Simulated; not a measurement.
# Collinear magnetic orders of CoCu2SnSe4, part 3 of 3

Wanted: the moments of CoCu2SnSe4 and the energy of each order that was tried.

Plane-wave spin-polarised DFT; first run at PBE with U = 2.1 eV on Co d and U = 3.6 eV on Cu d; each input names its own settings.

So far, largest site moment (μB): step 2 (run 1 (ferro +++)) 2.27; step 5 (run 4 (antiferro q=(1/2,1/2,1/2) +−+−+−)) 2.24; step 6 (start 5: antiferro q=(0,1/2,0) +−+−−+) 2.24; step 7 (start 6: antiferro q=(1/2,1/2,1/2) +−−++−) 2.24; step 8 (start 7: antiferro q=(1/2,1/2,1/2) +−+−+−) 2.24.

## Step 9: Start 8: antiferro q=(0,0,1/2) +−−++−

Level of this step: PBE with U = 2.1 eV on Co d and U = 3.6 eV on Cu d; plane-wave spin-polarised DFT, collinear, default PAW files, self-consistent single point.

The same order again, its shells started from the orbital state of the lowest run.

File input.yaml:

```yaml
crystal:
  lattice:
    - [-2.854531, 2.854531, 5.712157]
    - [2.854531, -2.854531, 5.712157]
    - [5.709062, 5.709062, -11.424314]
  atoms:
    - { symbol: Co, position: [0.5, 0.5, 0.0], spin: 3.0 }
    - { symbol: Co, position: [0.5, 0.5, 0.5], spin: -3.0 }
    - { symbol: Cu, position: [0.0, 0.0, 0.0], spin: -1.0 }
    - { symbol: Cu, position: [0.0, 0.0, 0.5], spin: 1.0 }
    - { symbol: Cu, position: [0.75, 0.25, 0.25], spin: 1.0 }
    - { symbol: Cu, position: [0.75, 0.25, 0.75], spin: -1.0 }
    - { symbol: Sn, position: [0.25, 0.75, 0.25] }
    - { symbol: Sn, position: [0.25, 0.75, 0.75] }
    - { symbol: Se, position: [0.119166, 0.154417, 0.252632] }
    - { symbol: Se, position: [0.119166, 0.154417, 0.752632] }
    - { symbol: Se, position: [0.845583, 0.350847, 0.4823745] }
    - { symbol: Se, position: [0.845583, 0.350847, 0.9823745] }
    - { symbol: Se, position: [0.649153, 0.613902, 0.247368] }
    - { symbol: Se, position: [0.649153, 0.613902, 0.747368] }
    - { symbol: Se, position: [0.386098, 0.880834, 0.0176255] }
    - { symbol: Se, position: [0.386098, 0.880834, 0.5176255] }
magnetization:
  spin_polarized: true
kpoints:
  mp_grid: { grid: [6, 6, 3] }
hamiltonian:
  xc: pbe
  hubbard:
    occupation_matrices:
      a0_more:
        matrix:
          - [0.9889, 0.0, 0.0001, 0.0, 0.0]
          - [0.0, 0.9874, 0.0, 0.0, -0.0001]
          - [0.0001, 0.0, 0.9874, -0.0001, 0.0002]
          - [0.0, 0.0, -0.0001, 0.9818, 0.0062]
          - [0.0, -0.0001, 0.0002, 0.0062, 0.9858]
      a0_less:
        matrix:
          - [0.9769, 0.0059, -0.0003, -0.0001, -0.0003]
          - [0.0059, 0.2392, -0.0006, 0.0015, 0.0003]
          - [-0.0003, -0.0006, 0.2378, -0.0028, -0.006]
          - [-0.0001, 0.0015, -0.0028, 0.9552, -0.0487]
          - [-0.0003, 0.0003, -0.006, -0.0487, 0.2545]
      a1_more:
        matrix:
          - [0.9919, -0.0003, -0.0013, 0.0, 0.0]
          - [-0.0003, 0.983, 0.0, 0.0007, 0.0005]
          - [-0.0013, 0.0, 0.9833, 0.0, -0.0003]
          - [0.0, 0.0007, 0.0, 0.9871, -0.0048]
          - [0.0, 0.0005, -0.0003, -0.0048, 0.984]
      a1_less:
        matrix:
          - [0.9919, 0.0002, 0.0013, 0.0, -0.0001]
          - [0.0002, 0.9828, 0.0001, -0.0007, -0.0006]
          - [0.0013, 0.0001, 0.9829, 0.0, 0.0003]
          - [0.0, -0.0007, 0.0, 0.9869, -0.0055]
          - [-0.0001, -0.0006, 0.0003, -0.0055, 0.9839]
      a2_more:
        matrix:
          - [0.9847, 0.0002, 0.0002, 0.0, 0.0001]
          - [0.0002, 0.9841, 0.0005, 0.0004, -0.0001]
          - [0.0002, 0.0005, 0.9815, -0.0009, 0.0022]
          - [0.0, 0.0004, -0.0009, 0.9944, 0.0003]
          - [0.0001, -0.0001, 0.0022, 0.0003, 0.9863]
      a2_less:
        matrix:
          - [0.9851, -0.0001, -0.0001, 0.0, 0.0]
          - [-0.0001, 0.9791, -0.0004, -0.0003, 0.0]
          - [-0.0001, -0.0004, 0.982, 0.0007, -0.0017]
          - [0.0, -0.0003, 0.0007, 0.9934, 0.0013]
          - [0.0, 0.0, -0.0017, 0.0013, 0.9829]
    sites:
      - { site: 0, l: d, u_eff: 2.1, starting_ns: [{ spin: up, occupation_matrix: a0_more }, { spin: down, occupation_matrix: a0_less }] }
      - { site: 1, l: d, u_eff: 2.1, starting_ns: [{ spin: up, occupation_matrix: a0_less }, { spin: down, occupation_matrix: a0_more }] }
      - { site: 2, l: d, u_eff: 3.6, starting_ns: [{ spin: up, occupation_matrix: a1_less }, { spin: down, occupation_matrix: a1_more }] }
      - { site: 3, l: d, u_eff: 3.6, starting_ns: [{ spin: up, occupation_matrix: a1_more }, { spin: down, occupation_matrix: a1_less }] }
      - { site: 4, l: d, u_eff: 3.6, starting_ns: [{ spin: up, occupation_matrix: a2_more }, { spin: down, occupation_matrix: a2_less }] }
      - { site: 5, l: d, u_eff: 3.6, starting_ns: [{ spin: up, occupation_matrix: a2_less }, { spin: down, occupation_matrix: a2_more }] }
    projectors: ortho-atomic
scf:
  occupations: { method: fermi_dirac, width: 0.02 }
  lower_state_search: "off"
checkpoint:
  write: ground.run
  compress: false
  write_wavefunctions: false
  write_every: 100000
```

The run is started by

```bash
> dft run input.yaml --threads 4 --pin off --max-ram 8192MiB --backend cpu --events-out ev --progress --plain --runs-dir out
```

Numbers of over 12 decimals in the logs are rounded to 6 here.

Log:

```text
[...]
Crystal: 16 atoms, lattice volume = 372.357 Å³
Basis set: ecut = 420 eV, 7297 PW (Γ)
Bands: 166, of which v1, the nominal top of the filled ones, is band 133 counted from 1 (132 counted from 0)
Symmetry: 1 space group operations
[...]
k-points: 56 of 108 (time reversal used)
[...]
Starting moments: Σ|m| = 10 μB on 6 of 16 sites
[...]
Free energy (F): -92554.924990 eV
[...]
Internal energy: -92554.924824 eV  (E = F + TS)
E sigma→0 (E₀):  -92554.924907 eV
Entropy (-TS):   -0.000167 eV (-0.010 meV/atom)
Fermi energy:    8.473744 eV
[...]
--- Specified on-site occupations, and those of the state reported ---
  electrons in the specified blocks: 54.6122 specified, 54.5958 found
[...]
and 4 further, of a largest change up to 0.0046
Occupation matrices written to <dir>
[key lines of the parts left out:]
SCF converged after 21 iterations
Magnetization: 0.0000 μB (133.0000 up, 133.0000 down)
```

It took 4 min on 4 threads of Arm Neoverse V2, shared host; peak memory 4.9 GiB; 16 min of CPU time.

The run ends antiferromagnetic, with moments up to 2.25 μB; some typed moments fell under 0.15 μB, 2.08 meV an atom below the first run in free energy.

It ends on the same state as the earlier run of this order.

## Step 10: Order 9, typed as ferro +++

The same order again, its shells started from the orbital state of the lowest run.

File input.yaml:

```yaml
crystal:
  lattice:
    - [-2.854531, 2.854531, 5.712157]
    - [2.854531, -2.854531, 5.712157]
    - [2.854531, 2.854531, -5.712157]
  atoms:
    - { symbol: Co, position: [0.5, 0.5, 0.0], spin: 3.0 }
    - { symbol: Cu, position: [0.0, 0.0, 0.0], spin: 1.0 }
    - { symbol: Cu, position: [0.75, 0.25, 0.5], spin: 1.0 }
    - { symbol: Sn, position: [0.25, 0.75, 0.5] }
    - { symbol: Se, position: [0.119166, 0.154417, 0.505264] }
    - { symbol: Se, position: [0.845583, 0.350847, 0.964749] }
    - { symbol: Se, position: [0.649153, 0.613902, 0.494736] }
    - { symbol: Se, position: [0.386098, 0.880834, 0.035251] }
magnetization:
  spin_polarized: true
kpoints:
  mp_grid: { grid: [6, 6, 6] }
hamiltonian:
  xc: pbe
  hubbard:
    occupation_matrices:
      a0_more:
        matrix:
          - [0.9889, 0.0, 0.0001, 0.0, 0.0]
          - [0.0, 0.9874, 0.0, 0.0, -0.0001]
          - [0.0001, 0.0, 0.9874, -0.0001, 0.0002]
          - [0.0, 0.0, -0.0001, 0.9818, 0.0062]
          - [0.0, -0.0001, 0.0002, 0.0062, 0.9858]
      a0_less:
        matrix:
          - [0.9769, 0.0059, -0.0003, -0.0001, -0.0003]
          - [0.0059, 0.2392, -0.0006, 0.0015, 0.0003]
          - [-0.0003, -0.0006, 0.2378, -0.0028, -0.006]
          - [-0.0001, 0.0015, -0.0028, 0.9552, -0.0487]
          - [-0.0003, 0.0003, -0.006, -0.0487, 0.2545]
      a1_more:
        matrix:
          - [0.9919, -0.0003, -0.0013, 0.0, 0.0]
          - [-0.0003, 0.983, 0.0, 0.0007, 0.0005]
          - [-0.0013, 0.0, 0.9833, 0.0, -0.0003]
          - [0.0, 0.0007, 0.0, 0.9871, -0.0048]
          - [0.0, 0.0005, -0.0003, -0.0048, 0.984]
      a1_less:
        matrix:
          - [0.9919, 0.0002, 0.0013, 0.0, -0.0001]
          - [0.0002, 0.9828, 0.0001, -0.0007, -0.0006]
          - [0.0013, 0.0001, 0.9829, 0.0, 0.0003]
          - [0.0, -0.0007, 0.0, 0.9869, -0.0055]
          - [-0.0001, -0.0006, 0.0003, -0.0055, 0.9839]
      a2_more:
        matrix:
          - [0.9847, 0.0002, 0.0002, 0.0, 0.0001]
          - [0.0002, 0.9841, 0.0005, 0.0004, -0.0001]
          - [0.0002, 0.0005, 0.9815, -0.0009, 0.0022]
          - [0.0, 0.0004, -0.0009, 0.9944, 0.0003]
          - [0.0001, -0.0001, 0.0022, 0.0003, 0.9863]
      a2_less:
        matrix:
          - [0.9851, -0.0001, -0.0001, 0.0, 0.0]
          - [-0.0001, 0.9791, -0.0004, -0.0003, 0.0]
          - [-0.0001, -0.0004, 0.982, 0.0007, -0.0017]
          - [0.0, -0.0003, 0.0007, 0.9934, 0.0013]
          - [0.0, 0.0, -0.0017, 0.0013, 0.9829]
    sites:
      - { site: 0, l: d, u_eff: 2.1, starting_ns: [{ spin: up, occupation_matrix: a0_more }, { spin: down, occupation_matrix: a0_less }] }
      - { site: 1, l: d, u_eff: 3.6, starting_ns: [{ spin: up, occupation_matrix: a1_more }, { spin: down, occupation_matrix: a1_less }] }
      - { site: 2, l: d, u_eff: 3.6, starting_ns: [{ spin: up, occupation_matrix: a2_more }, { spin: down, occupation_matrix: a2_less }] }
    projectors: ortho-atomic
scf:
  occupations: { method: fermi_dirac, width: 0.02 }
  lower_state_search: "off"
checkpoint:
  write: ground.run
  compress: false
  write_wavefunctions: false
  write_every: 100000
```

Log:

```text
[...]
Crystal: 8 atoms, lattice volume = 186.179 Å³
Basis set: ecut = 420 eV, 3659 PW (Γ)
Bands: 83, of which v1, the nominal top of the filled ones, is band 67 counted from 1 (66 counted from 0)
Symmetry: 1 space group operations
k-points: 112 of 216 (time reversal used)
[...]
Starting moments: Σ|m| = 5 μB on 3 of 8 sites
[...]
Free energy (F): -46277.445866 eV
[...]
Internal energy: -46277.445480 eV  (E = F + TS)
E sigma→0 (E₀):  -46277.445673 eV
Entropy (-TS):   -0.000386 eV (-0.048 meV/atom)
Fermi energy:    8.590143 eV
[...]
--- Specified on-site occupations, and those of the state reported ---
  electrons in the specified blocks: 27.3061 specified, 27.2899 found
[...]
Occupation matrices written to <dir>
[key lines of the parts left out:]
SCF converged after 18 iterations
Magnetization: 2.9940 μB (67.9970 up, 65.0030 down)
```

It took 2.2 min on 4 threads; peak memory 2.7 GiB; 8.7 min of CPU time.

The run ends ferromagnetic, with moments up to 2.27 μB; some typed moments fell under 0.15 μB.

It ends on the same state as the earlier run of this order.

## Step 11: The states side by side

Lowest of the starts tried; no proof of the ground state; magnetic atoms are those with over 0.25 μB in the lowest state with moments; «order kept» is no where a typed moment turned over or fell under 0.15 μB. Ranking, by row:

```
                     typed order        final state  order kept  energy over the lowest (meV an atom)  energy (meV a magnetic atom)  largest moment (μB)  net moment (μB a cell)  atoms
    antiferro q=(0,1/2,0) +-+--+  antiferromagnetic          no                                     0                             0                2.236                       0     16
antiferro q=(1/2,1/2,1/2) +-+-+-  antiferromagnetic          no                                 0.941                         7.527                 2.24                       0     16
antiferro q=(1/2,1/2,1/2) +--++-  antiferromagnetic          no                                 0.941                         7.527                 2.24                       0     16
    antiferro q=(0,0,1/2) +--++-  antiferromagnetic          no                                 2.676                         21.41                2.253                       0     16
                       ferro +++      ferromagnetic          no                                 4.755                         38.04                2.269                   2.994      8
                       ferri +--      ferromagnetic          no                                 4.755                         38.04                2.269                   2.994      8
```

## Step 12: Summary of results

* lowest state found: antiferromagnetic (typed antiferro q=(0,1/2,0) +−+−−+)
* largest site moment in that state: 2.24 μB
* net moment a cell in that state: 0 μB
* next state: antiferromagnetic, 7.53 meV a magnetic atom higher

**Reading.** Of the runs that finished, the antiferromagnetic state from the start «antiferro q=(0,1/2,0) +−+−−+» lies lowest, with moments up to 2.24 μB, 7.5 meV a magnetic atom below the next, another antiferromagnetic state.

What this leaves open: Only 4 distinct collinear end states were compared; further patterns, canted and longer-period orders are not in the ranking. The cell is a computed entry of a database, at its computed volume; whether it is the phase that this substance takes at low temperature was not checked, so the results belong to this structure alone. The program's own search for lower states was off in the run that this rests on.

[Logs and program files are shortened in this print: banners, set-up blocks, solver, clock and traceback lines can be left out without a mark of their own.]

[Logs are printed without paths, hosts, clocks, repeated set-up lines and the standing remarks that a program may print on its own settings, such as how far it seeks lower states.]

[Hosts, paths, dates, database ids (printed as entryN), source tags and the programs' standing remarks are cut or masked in the printed files.]

[Where a cell is said to come from a database of computed structures, the database is the Materials Project.]
